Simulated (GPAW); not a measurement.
**CdSe (Cadmoselite): what the settings do to the optical spectrum**

Settings are changed, step by step, from a base run on CdSe (Cadmoselite). The cell comes from an older database entry, whose edges can differ from later determinations, mostly by under a per cent.

Calculated with GPAW 26.7.0; DFT, PBE, plane-wave PAW (GPAW data sets), scalar-relativistic, RPA, optical limit.

The database entry behind the starting cell differs from later determinations by our own check (inner coordinate of an old entry), so it need not match the best structure at ambient conditions.

## Step 1: The starting structure

Symmetry: P6_3mc, No. 186, hexagonal system. Conventional cell: a = 4.300 Å, b = 4.300 Å, c = 7.020 Å, α = 90.00°, β = 90.00°, γ = 120.00°. Nearest to Cd lie 4 Se at 2.61 to 2.70 Å. Se has 4 Cd at 2.61 to 2.70 Å nearest. Farther neighbours and most contacts between anions are not listed.

Structure file:

```cif
data_structure
_symmetry_space_group_name_H-M 'P6_3mc'
_symmetry_Int_Tables_number 186
_cell_length_a 4.3000
_cell_length_b 4.3000
_cell_length_c 7.0200
_cell_angle_alpha 90.000
_cell_angle_beta 90.000
_cell_angle_gamma 120.000
_cell_volume 112.41
loop_
_atom_site_label
_atom_site_type_symbol
_atom_site_symmetry_multiplicity
_atom_site_Wyckoff_symbol
_atom_site_fract_x
_atom_site_fract_y
_atom_site_fract_z
_atom_site_occupancy
Cd1 Cd 2 b 0.66667 0.33333 0.50000 1
Se1 Se 2 b 0.66667 0.33333 0.88500 1
```

## Step 2: Dielectric function, RPA

Transitions between filled and empty bands, summed over the zone, give the optical response, so mesh, band count and broadening shape it.

The induced potential is part of this response.

File df.py:

```python
from gpaw.response.df import DielectricFunction

df = DielectricFunction('full.gpw', frequencies={'type': 'nonlinear', 'domega0': 0.03, 'omega2': 8},
                        ecut=50,
                        eta=0.15,
                        nbands=68,
                        txt='df.txt')
for direction in ['x', 'z']:
    df.get_dielectric_function(xc='RPA', direction=direction, filename=f'df_{direction}.csv')
```

The run is started by

```bash
$ OMP_NUM_THREADS=1 python df.py
```

Numbers of over 12 decimals in the logs are rounded to 6 here.

Output:

```text
Using integrator: PointIntegrator
NonLinearFrequencyDescriptor(from 0.000 to 45.181 eV, 452 points)
Nonperiodic BCs:  [False False False]
Using integrator: PointIntegrator
NonLinearFrequencyDescriptor(from 0.000 to 45.181 eV, 452 points)
Nonperiodic BCs:  [False False False]

Calculating chi0 body with:
    Ground state adapter containing:
    Number of spins: 1
    Number of kpoints: 324
    Number of irreducible kpoints: 43
    Number of completely occupied states: 18
    Number of partially occupied states: 18

    Linear response parametrization:
    q_c: [0.0, 0.0, 0.0]
[...]
Calculating chi0 optical extensions with:
    Ground state adapter containing:
    Number of spins: 1
    Number of kpoints: 324
    Number of irreducible kpoints: 43
    Number of completely occupied states: 18
    Number of partially occupied states: 18

    Linear response parametrization:
    Number of frequency points: 452
    Planewave cutoff: 50.0
    Number of bands: 68
    Number of planewaves: 99
    Broadening (eta): 0.15
Integrating chi0 head and wings.

Symmetries of q_c:
    Direct symmetries (Uq -> q): 6
    Indirect symmetries (TUq -> q): 6
In total 12 allowed symmetries.

43 groups of equivalent kpoints. 86.728395% reduction.

Integral kind: spectral function wings
```

Wall time 31 s (1 thread of Intel Xeon Platinum 8375C at 2.90GHz (Ice Lake), shared host); peak memory 0.46 GiB.

Numbers from this step:

| Quantity | Value |
| --- | --- |
| electronic dielectric constant ε∞, mean over x, y and z (by symmetry where fewer were run) | 8.547 |

The Im ε has structure finer than the step of the table below, so its rows give means over 0.5 eV, whole bins alone (the curve runs from 0 to 14.0 eV). Peaks (eV: height): E ∥ x 0.68: 4.95, 1.66: 2.61, 3.64: 6.20, 4.56: 7.67, 6.23: 6.63; E ∥ z 0.72: 5.21, 1.63: 4.58, 3.72: 8.17, 4.89: 9.85, 6.28: 7.35, 7.44: 5.37.

Sum at mesh points, not converged in k; values under the direct gap are tails of Lorentzian lines. The Im ε by photon energy; means over each step:

```csv
photon energy (eV),E ∥ x,E ∥ z
0.5,2.38,2.38
1.0,1.67,1.93
1.5,1.68,2.81
2.0,1.69,1.36
2.5,3.09,2.55
3.0,3.43,2.80
3.5,5.25,5.40
4.0,5.44,6.56
4.5,7.14,7.43
5.0,6.09,7.22
5.5,4.47,2.82
6.0,5.80,4.96
6.5,5.46,5.91
7.0,4.69,4.20
7.5,4.75,5.04
8.0,4.06,3.75
8.5,2.78,2.48
9.0,2.42,2.24
9.5,2.07,2.16
10.0,1.52,1.72
10.5,1.36,1.10
11.0,1.32,1.16
11.5,1.28,1.24
12.0,0.941,0.923
12.5,0.816,0.787
13.0,0.734,0.779
13.5,0.737,0.737
```

## Step 3: Scissors of 0.4 eV

The gap is opened by hand; the transitions move up and the static response falls.

df.py: that of step 2 with these lines changed.

```diff
@@ -6,2 +6,3 @@
                         nbands=68,
+                        eshift=0.4,
                         txt='df.txt')
```

The run is started by

```bash
$ OMP_NUM_THREADS=1 python df.py
```

Output:

```text
Using integrator: PointIntegrator
NonLinearFrequencyDescriptor(from 0.000 to 45.181 eV, 452 points)
Nonperiodic BCs:  [False False False]
Using integrator: PointIntegrator
NonLinearFrequencyDescriptor(from 0.000 to 45.181 eV, 452 points)
Nonperiodic BCs:  [False False False]

Calculating chi0 body with:
    Ground state adapter containing:
    Number of spins: 1
    Number of kpoints: 324
    Number of irreducible kpoints: 43
    Number of completely occupied states: 18
    Number of partially occupied states: 18

    Linear response parametrization:
    q_c: [0.0, 0.0, 0.0]
[...]
Calculating chi0 optical extensions with:
    Ground state adapter containing:
    Number of spins: 1
    Number of kpoints: 324
    Number of irreducible kpoints: 43
    Number of completely occupied states: 18
    Number of partially occupied states: 18

    Linear response parametrization:
    Number of frequency points: 452
    Planewave cutoff: 50.0
    Number of bands: 68
    Number of planewaves: 99
    Broadening (eta): 0.15
Integrating chi0 head and wings.

Symmetries of q_c:
    Direct symmetries (Uq -> q): 6
    Indirect symmetries (TUq -> q): 6
In total 12 allowed symmetries.

43 groups of equivalent kpoints. 86.728395% reduction.

Integral kind: spectral function wings
```

It took 32 s on 1 thread; peak memory 0.46 GiB.

This step gave:

| Property | Result |
| --- | --- |
| electronic dielectric constant ε∞, mean over x, y and z (by symmetry where fewer were run) | 7.351 |

The runs together, line E ∥ x. Im ε, E ∥ x against photon energy; read off at these points:

```csv
photon energy (eV),base run,scissors of 0.4 eV
0.000,0,0
0.250,0.424,0.114
0.500,1.88,0.303
0.683,4.95,0.620
0.750,4.48,0.844
1.000,1.18,3.66
1.250,0.770,2.64
1.500,1.61,0.903
1.750,2.39,0.929
2.000,1.40,2.45
2.250,1.82,2.17
2.500,3.25,1.30
2.750,3.66,2.73
3.000,2.85,3.36
3.250,4.34,3.51
3.500,5.19,3.32
3.636,6.20,4.30
3.750,5.83,4.49
4.000,5.28,6.09
4.250,6.02,5.52
4.500,7.62,5.16
4.562,7.67,5.40
4.750,6.38,7.00
4.934,6.21,7.68
5.000,6.63,7.56
5.250,4.42,6.10
5.500,4.44,6.52
5.750,5.34,3.79
6.000,5.49,4.91
6.250,6.61,5.58
6.500,5.08,5.98
6.656,5.01,6.63
6.750,4.90,6.18
7.000,4.76,5.04
7.250,4.50,4.85
7.500,4.80,4.54
7.750,4.77,4.76
8.000,4.07,4.75
8.250,3.28,4.72
8.500,2.70,3.64
8.750,2.50,3.13
9.000,2.35,2.51
9.250,2.42,2.49
9.500,2.04,2.40
9.750,1.76,2.26
10.000,1.47,1.99
10.250,1.44,1.61
10.500,1.35,1.48
10.750,1.28,1.44
11.000,1.30,1.31
11.250,1.41,1.29
11.500,1.31,1.34
11.750,1.07,1.40
12.000,0.916,1.23
12.250,0.911,0.986
12.500,0.787,0.905
12.750,0.759,0.891
13.000,0.746,0.778
13.250,0.688,0.760
13.500,0.754,0.723
13.750,0.761,0.710
```

ε∞ goes from 8.55 to 7.35, at about the same cost.

## Step 4: Scissors of 0.8 eV

A scissors shift moves all empty bands up rigidly, as a cheap stand-in for the quasiparticle correction.

df.py: that of step 3 with these lines changed.

```diff
@@ -6,3 +6,3 @@
                         nbands=68,
-                        eshift=0.4,
+                        eshift=0.8,
                         txt='df.txt')
```

The run is started by

```bash
$ OMP_NUM_THREADS=1 python df.py
```

Output:

```text
Using integrator: PointIntegrator
NonLinearFrequencyDescriptor(from 0.000 to 45.181 eV, 452 points)
Nonperiodic BCs:  [False False False]
Using integrator: PointIntegrator
NonLinearFrequencyDescriptor(from 0.000 to 45.181 eV, 452 points)
Nonperiodic BCs:  [False False False]

Calculating chi0 body with:
    Ground state adapter containing:
    Number of spins: 1
    Number of kpoints: 324
    Number of irreducible kpoints: 43
    Number of completely occupied states: 18
    Number of partially occupied states: 18

    Linear response parametrization:
    q_c: [0.0, 0.0, 0.0]
[...]
Calculating chi0 optical extensions with:
    Ground state adapter containing:
    Number of spins: 1
    Number of kpoints: 324
    Number of irreducible kpoints: 43
    Number of completely occupied states: 18
    Number of partially occupied states: 18

    Linear response parametrization:
    Number of frequency points: 452
    Planewave cutoff: 50.0
    Number of bands: 68
    Number of planewaves: 99
    Broadening (eta): 0.15
Integrating chi0 head and wings.

Symmetries of q_c:
    Direct symmetries (Uq -> q): 6
    Indirect symmetries (TUq -> q): 6
In total 12 allowed symmetries.

43 groups of equivalent kpoints. 86.728395% reduction.

Integral kind: spectral function wings
```

It took 32 s on 1 thread; peak memory 0.46 GiB.

This step gave:

* electronic dielectric constant ε∞, mean over x, y and z (by symmetry where fewer were run): 6.615

The runs together, line E ∥ x. The Im ε, E ∥ x by photon energy; read off at these points:

```csv
photon energy (eV),base run,scissors of 0.8 eV
0.000,0,0
0.250,0.424,0.0504
0.500,1.88,0.115
0.683,4.95,0.187
0.750,4.48,0.224
1.000,1.18,0.479
1.250,0.770,1.47
1.500,1.61,5.01
1.750,2.39,1.54
2.000,1.40,0.814
2.250,1.82,1.32
2.500,3.25,2.56
2.750,3.66,1.64
3.000,2.85,1.57
3.250,4.34,3.25
3.500,5.19,3.58
3.636,6.20,3.62
3.750,5.83,2.97
4.000,5.28,4.12
4.250,6.02,4.75
4.500,7.62,6.07
4.562,7.67,5.82
4.750,6.38,5.41
5.000,6.63,5.66
5.250,4.42,7.58
5.367,3.74,7.70
5.500,4.44,6.80
5.750,5.34,6.36
6.000,5.49,5.15
6.250,6.61,4.11
6.500,5.08,5.17
6.750,4.90,5.51
7.000,4.76,6.56
7.041,4.66,6.67
7.250,4.50,5.37
7.500,4.80,4.99
7.750,4.77,4.85
8.000,4.07,4.49
8.250,3.28,4.88
8.500,2.70,4.79
8.750,2.50,4.36
9.000,2.35,3.39
9.250,2.42,2.87
9.500,2.04,2.51
9.750,1.76,2.41
10.000,1.47,2.48
10.250,1.44,2.12
10.500,1.35,1.86
10.750,1.28,1.51
11.000,1.30,1.46
11.250,1.41,1.41
11.500,1.31,1.31
11.750,1.07,1.31
12.000,0.916,1.40
12.250,0.911,1.36
12.500,0.787,1.14
12.750,0.759,0.941
13.000,0.746,0.920
13.250,0.688,0.822
13.500,0.754,0.772
13.750,0.761,0.761
```

ε∞ goes from 8.55 to 6.61, at about the same cost.

## Step 5: Scissors of 1.2 eV

df.py: that of step 4 with these lines changed.

```diff
@@ -6,3 +6,3 @@
                         nbands=68,
-                        eshift=0.8,
+                        eshift=1.2,
                         txt='df.txt')
```

The run is started by

```bash
$ OMP_NUM_THREADS=1 python df.py
```

Output:

```text
Using integrator: PointIntegrator
NonLinearFrequencyDescriptor(from 0.000 to 45.181 eV, 452 points)
Nonperiodic BCs:  [False False False]
Using integrator: PointIntegrator
NonLinearFrequencyDescriptor(from 0.000 to 45.181 eV, 452 points)
Nonperiodic BCs:  [False False False]

Calculating chi0 body with:
    Ground state adapter containing:
    Number of spins: 1
    Number of kpoints: 324
    Number of irreducible kpoints: 43
    Number of completely occupied states: 18
    Number of partially occupied states: 18

    Linear response parametrization:
    q_c: [0.0, 0.0, 0.0]
[...]
Calculating chi0 optical extensions with:
    Ground state adapter containing:
    Number of spins: 1
    Number of kpoints: 324
    Number of irreducible kpoints: 43
    Number of completely occupied states: 18
    Number of partially occupied states: 18

    Linear response parametrization:
    Number of frequency points: 452
    Planewave cutoff: 50.0
    Number of bands: 68
    Number of planewaves: 99
    Broadening (eta): 0.15
Integrating chi0 head and wings.

Symmetries of q_c:
    Direct symmetries (Uq -> q): 6
    Indirect symmetries (TUq -> q): 6
In total 12 allowed symmetries.

43 groups of equivalent kpoints. 86.728395% reduction.

Integral kind: spectral function wings
```

Elapsed: 31 s, on 1 thread; peak memory 0.46 GiB.

Numbers from this step:

```
electronic dielectric constant ε∞, mean over x, y and z (by symmetry where fewer were run) : 6.090
```

The Im ε, E ∥ x has structure finer than the step of the table below, so its rows give means over 0.5 eV, whole bins alone (the curve runs from 0 to 14.0 eV). Peaks (eV: height): base run 0.68: 4.95, 1.66: 2.61, 3.64: 6.20, 4.56: 7.67, 6.23: 6.63; scissors of 1.2 eV 1.91: 5.02, 2.86: 2.64, 4.84: 6.26, 5.77: 7.72, 7.44: 6.68.

The runs together, line E ∥ x. Im ε, E ∥ x against photon energy; means over each step:

```csv
photon energy (eV),base run,scissors of 1.2 eV
0.5,2.38,0.0630
1.0,1.67,0.187
1.5,1.68,0.964
2.0,1.69,3.09
2.5,3.09,1.09
3.0,3.43,2.14
3.5,5.25,2.32
4.0,5.44,3.36
4.5,7.14,4.35
5.0,6.09,5.73
5.5,4.47,6.50
6.0,5.80,6.70
6.5,5.46,4.82
7.0,4.69,5.35
7.5,4.75,6.00
8.0,4.06,4.92
8.5,2.78,4.70
9.0,2.42,4.62
9.5,2.07,3.23
10.0,1.52,2.50
10.5,1.36,2.32
11.0,1.32,1.73
11.5,1.28,1.45
12.0,0.941,1.32
12.5,0.816,1.38
13.0,0.734,1.07
13.5,0.737,0.886
```

ε∞ goes from 8.55 to 6.09, at about the same cost.

## Step 6: Scissors of 1.6 eV

df.py: that of step 5 with these lines changed.

```diff
@@ -6,3 +6,3 @@
                         nbands=68,
-                        eshift=1.2,
+                        eshift=1.6,
                         txt='df.txt')
```

The run is started by

```bash
$ OMP_NUM_THREADS=1 python df.py
```

Output:

```text
Using integrator: PointIntegrator
NonLinearFrequencyDescriptor(from 0.000 to 45.181 eV, 452 points)
Nonperiodic BCs:  [False False False]
Using integrator: PointIntegrator
NonLinearFrequencyDescriptor(from 0.000 to 45.181 eV, 452 points)
Nonperiodic BCs:  [False False False]

Calculating chi0 body with:
    Ground state adapter containing:
    Number of spins: 1
    Number of kpoints: 324
    Number of irreducible kpoints: 43
    Number of completely occupied states: 18
    Number of partially occupied states: 18

    Linear response parametrization:
    q_c: [0.0, 0.0, 0.0]
[...]
Calculating chi0 optical extensions with:
    Ground state adapter containing:
    Number of spins: 1
    Number of kpoints: 324
    Number of irreducible kpoints: 43
    Number of completely occupied states: 18
    Number of partially occupied states: 18

    Linear response parametrization:
    Number of frequency points: 452
    Planewave cutoff: 50.0
    Number of bands: 68
    Number of planewaves: 99
    Broadening (eta): 0.15
Integrating chi0 head and wings.

Symmetries of q_c:
    Direct symmetries (Uq -> q): 6
    Indirect symmetries (TUq -> q): 6
In total 12 allowed symmetries.

43 groups of equivalent kpoints. 86.728395% reduction.

Integral kind: spectral function wings
```

Run time: 31 s. Hardware: 1 thread; peak memory 0.46 GiB.

Read-outs, printed or worked out from the files:

| Property | Result |
| --- | --- |
| electronic dielectric constant ε∞, mean over x, y and z (by symmetry where fewer were run) | 5.683 |

The Im ε, E ∥ x has structure finer than the step of the table below, so its rows give means over 0.5 eV, whole bins alone (the curve runs from 0 to 14.0 eV). Peaks (eV: height): base run 0.68: 4.95, 1.66: 2.61, 3.64: 6.20, 4.56: 7.67, 6.23: 6.63; scissors of 1.6 eV 2.28: 5.02, 3.26: 2.65, 5.22: 6.22, 6.12: 7.72, 7.85: 6.68.

The runs together, line E ∥ x. Table of Im ε, E ∥ x by photon energy; means over each step:

```csv
photon energy (eV),base run,scissors of 1.6 eV
0.5,2.38,0.0389
1.0,1.67,0.0973
1.5,1.68,0.250
2.0,1.69,1.64
2.5,3.09,2.55
3.0,3.43,1.39
3.5,5.25,1.93
4.0,5.44,2.73
4.5,7.14,3.36
5.0,6.09,4.90
5.5,4.47,5.57
6.0,5.80,6.97
6.5,5.46,6.49
7.0,4.69,4.52
7.5,4.75,5.58
8.0,4.06,5.82
8.5,2.78,4.84
9.0,2.42,4.75
9.5,2.07,4.43
10.0,1.52,3.01
10.5,1.36,2.49
11.0,1.32,2.24
11.5,1.28,1.64
12.0,0.941,1.42
12.5,0.816,1.33
13.0,0.734,1.37
13.5,0.737,1.01
```

ε∞ goes from 8.55 to 5.68, at about the same cost.

## Step 7: Scissors of 2 eV

df.py: that of step 6 with these lines changed.

```diff
@@ -6,3 +6,3 @@
                         nbands=68,
-                        eshift=1.6,
+                        eshift=2.0,
                         txt='df.txt')
```

The run is started by

```bash
$ OMP_NUM_THREADS=1 python df.py
```

Output:

```text
Using integrator: PointIntegrator
NonLinearFrequencyDescriptor(from 0.000 to 45.181 eV, 452 points)
Nonperiodic BCs:  [False False False]
Using integrator: PointIntegrator
NonLinearFrequencyDescriptor(from 0.000 to 45.181 eV, 452 points)
Nonperiodic BCs:  [False False False]

Calculating chi0 body with:
    Ground state adapter containing:
    Number of spins: 1
    Number of kpoints: 324
    Number of irreducible kpoints: 43
    Number of completely occupied states: 18
    Number of partially occupied states: 18

    Linear response parametrization:
    q_c: [0.0, 0.0, 0.0]
[...]
Calculating chi0 optical extensions with:
    Ground state adapter containing:
    Number of spins: 1
    Number of kpoints: 324
    Number of irreducible kpoints: 43
    Number of completely occupied states: 18
    Number of partially occupied states: 18

    Linear response parametrization:
    Number of frequency points: 452
    Planewave cutoff: 50.0
    Number of bands: 68
    Number of planewaves: 99
    Broadening (eta): 0.15
Integrating chi0 head and wings.

Symmetries of q_c:
    Direct symmetries (Uq -> q): 6
    Indirect symmetries (TUq -> q): 6
In total 12 allowed symmetries.

43 groups of equivalent kpoints. 86.728395% reduction.

Integral kind: spectral function wings
```

Elapsed: 34 s, on 1 thread; peak memory 0.46 GiB.

Numbers from this step:

```
electronic dielectric constant ε∞, mean over x, y and z (by symmetry where fewer were run) : 5.355
```

The runs together, line E ∥ x. Im ε, E ∥ x against photon energy; read off at these points:

```csv
photon energy (eV),base run,scissors of 2 eV
0.000,0,0
0.250,0.424,0.0128
0.500,1.88,0.0264
0.683,4.95,0.0375
0.750,4.48,0.0419
1.000,1.18,0.0607
1.250,0.770,0.0855
1.500,1.61,0.121
1.750,2.39,0.181
2.000,1.40,0.298
2.250,1.82,0.611
2.500,3.25,2.02
2.750,3.66,4.58
3.000,2.85,1.27
3.250,4.34,0.840
3.500,5.19,1.68
3.636,6.20,2.64
3.750,5.83,2.45
4.000,5.28,1.46
4.250,6.02,1.88
4.500,7.62,3.30
4.562,7.67,3.34
4.750,6.38,3.71
5.000,6.63,2.91
5.250,4.42,4.38
5.500,4.44,5.25
5.750,5.34,5.90
6.000,5.49,5.34
6.250,6.61,6.08
6.500,5.08,7.71
6.548,5.01,7.76
6.750,4.90,6.46
7.000,4.76,6.69
7.250,4.50,4.49
7.500,4.80,4.48
7.750,4.77,5.38
8.000,4.07,5.56
8.250,3.28,6.65
8.500,2.70,5.18
8.750,2.50,4.95
9.000,2.35,4.82
9.250,2.42,4.58
9.500,2.04,4.88
9.750,1.76,4.87
10.000,1.47,4.17
10.250,1.44,3.36
10.500,1.35,2.77
10.750,1.28,2.56
11.000,1.30,2.42
11.250,1.41,2.49
11.500,1.31,2.11
11.750,1.07,1.81
12.000,0.916,1.52
12.250,0.911,1.48
12.500,0.787,1.39
12.750,0.759,1.32
13.000,0.746,1.34
13.250,0.688,1.45
13.500,0.754,1.35
13.750,0.761,1.11
```

ε∞ goes from 8.55 to 5.36, at about the same cost.

## Step 8: The ladder

Times are for 1 thread of Intel Xeon Platinum 8375C at 2.90GHz (Ice Lake), shared host. The series side by side:

```csv
no.,run,"electronic dielectric constant ε∞, mean over x, y and z (by symmetry where fewer were run)",time,memory (GiB)
1,"dielectric function, RPA",8.547,31 s,0.46
2,scissors of 0.4 eV,7.351,32 s,0.46
3,scissors of 0.8 eV,6.615,32 s,0.46
4,scissors of 1.2 eV,6.090,31 s,0.46
5,scissors of 1.6 eV,5.683,31 s,0.46
6,scissors of 2 eV,5.355,34 s,0.46
```

## Step 9: Outcome

| Property | Result |
| --- | --- |
| electronic dielectric constant ε∞, mean over x, y and z (by symmetry where fewer were run) (RPA) | 8.55 |

What this shows: ε∞ moves most in “scissors of 2 eV” (-37 %), “scissors of 1.6 eV” (-34 %) and “scissors of 1.2 eV” (-29 %). Local fields change the static value along x from 9.27 to 8.49 (-8 %). Across the runs of step 8 the electronic dielectric constant ε∞, mean over x, y and z (by symmetry where fewer were run) runs from 5.36 (scissors of 2 eV) to 8.55 (dielectric function, RPA). Excitons and phonon-assisted transitions are missing; PBE gaps are as a rule too small, which pulls the onset down and ε∞ up. In this version of GPAW the matrix elements of the optical limit are incomplete, which can lower ε − 1 by up to a tenth where first-row anions or d states rule, and shift it by more in d metals. In the base run the sum runs over mesh points 0.22 Å⁻¹ apart with no interpolation, so peaks are partly noise of the mesh and static values carry its error.

[Machine, clock and banner lines and Python warnings are left out of the logs.]

[Logs are printed without paths, hosts, clocks, repeated set-up lines and the standing remarks that a program may print on its own settings, such as how far it seeks lower states.]

[Hosts, paths, dates, database ids (printed as entryN), source tags and the programs' standing remarks are cut or masked in the printed files.]
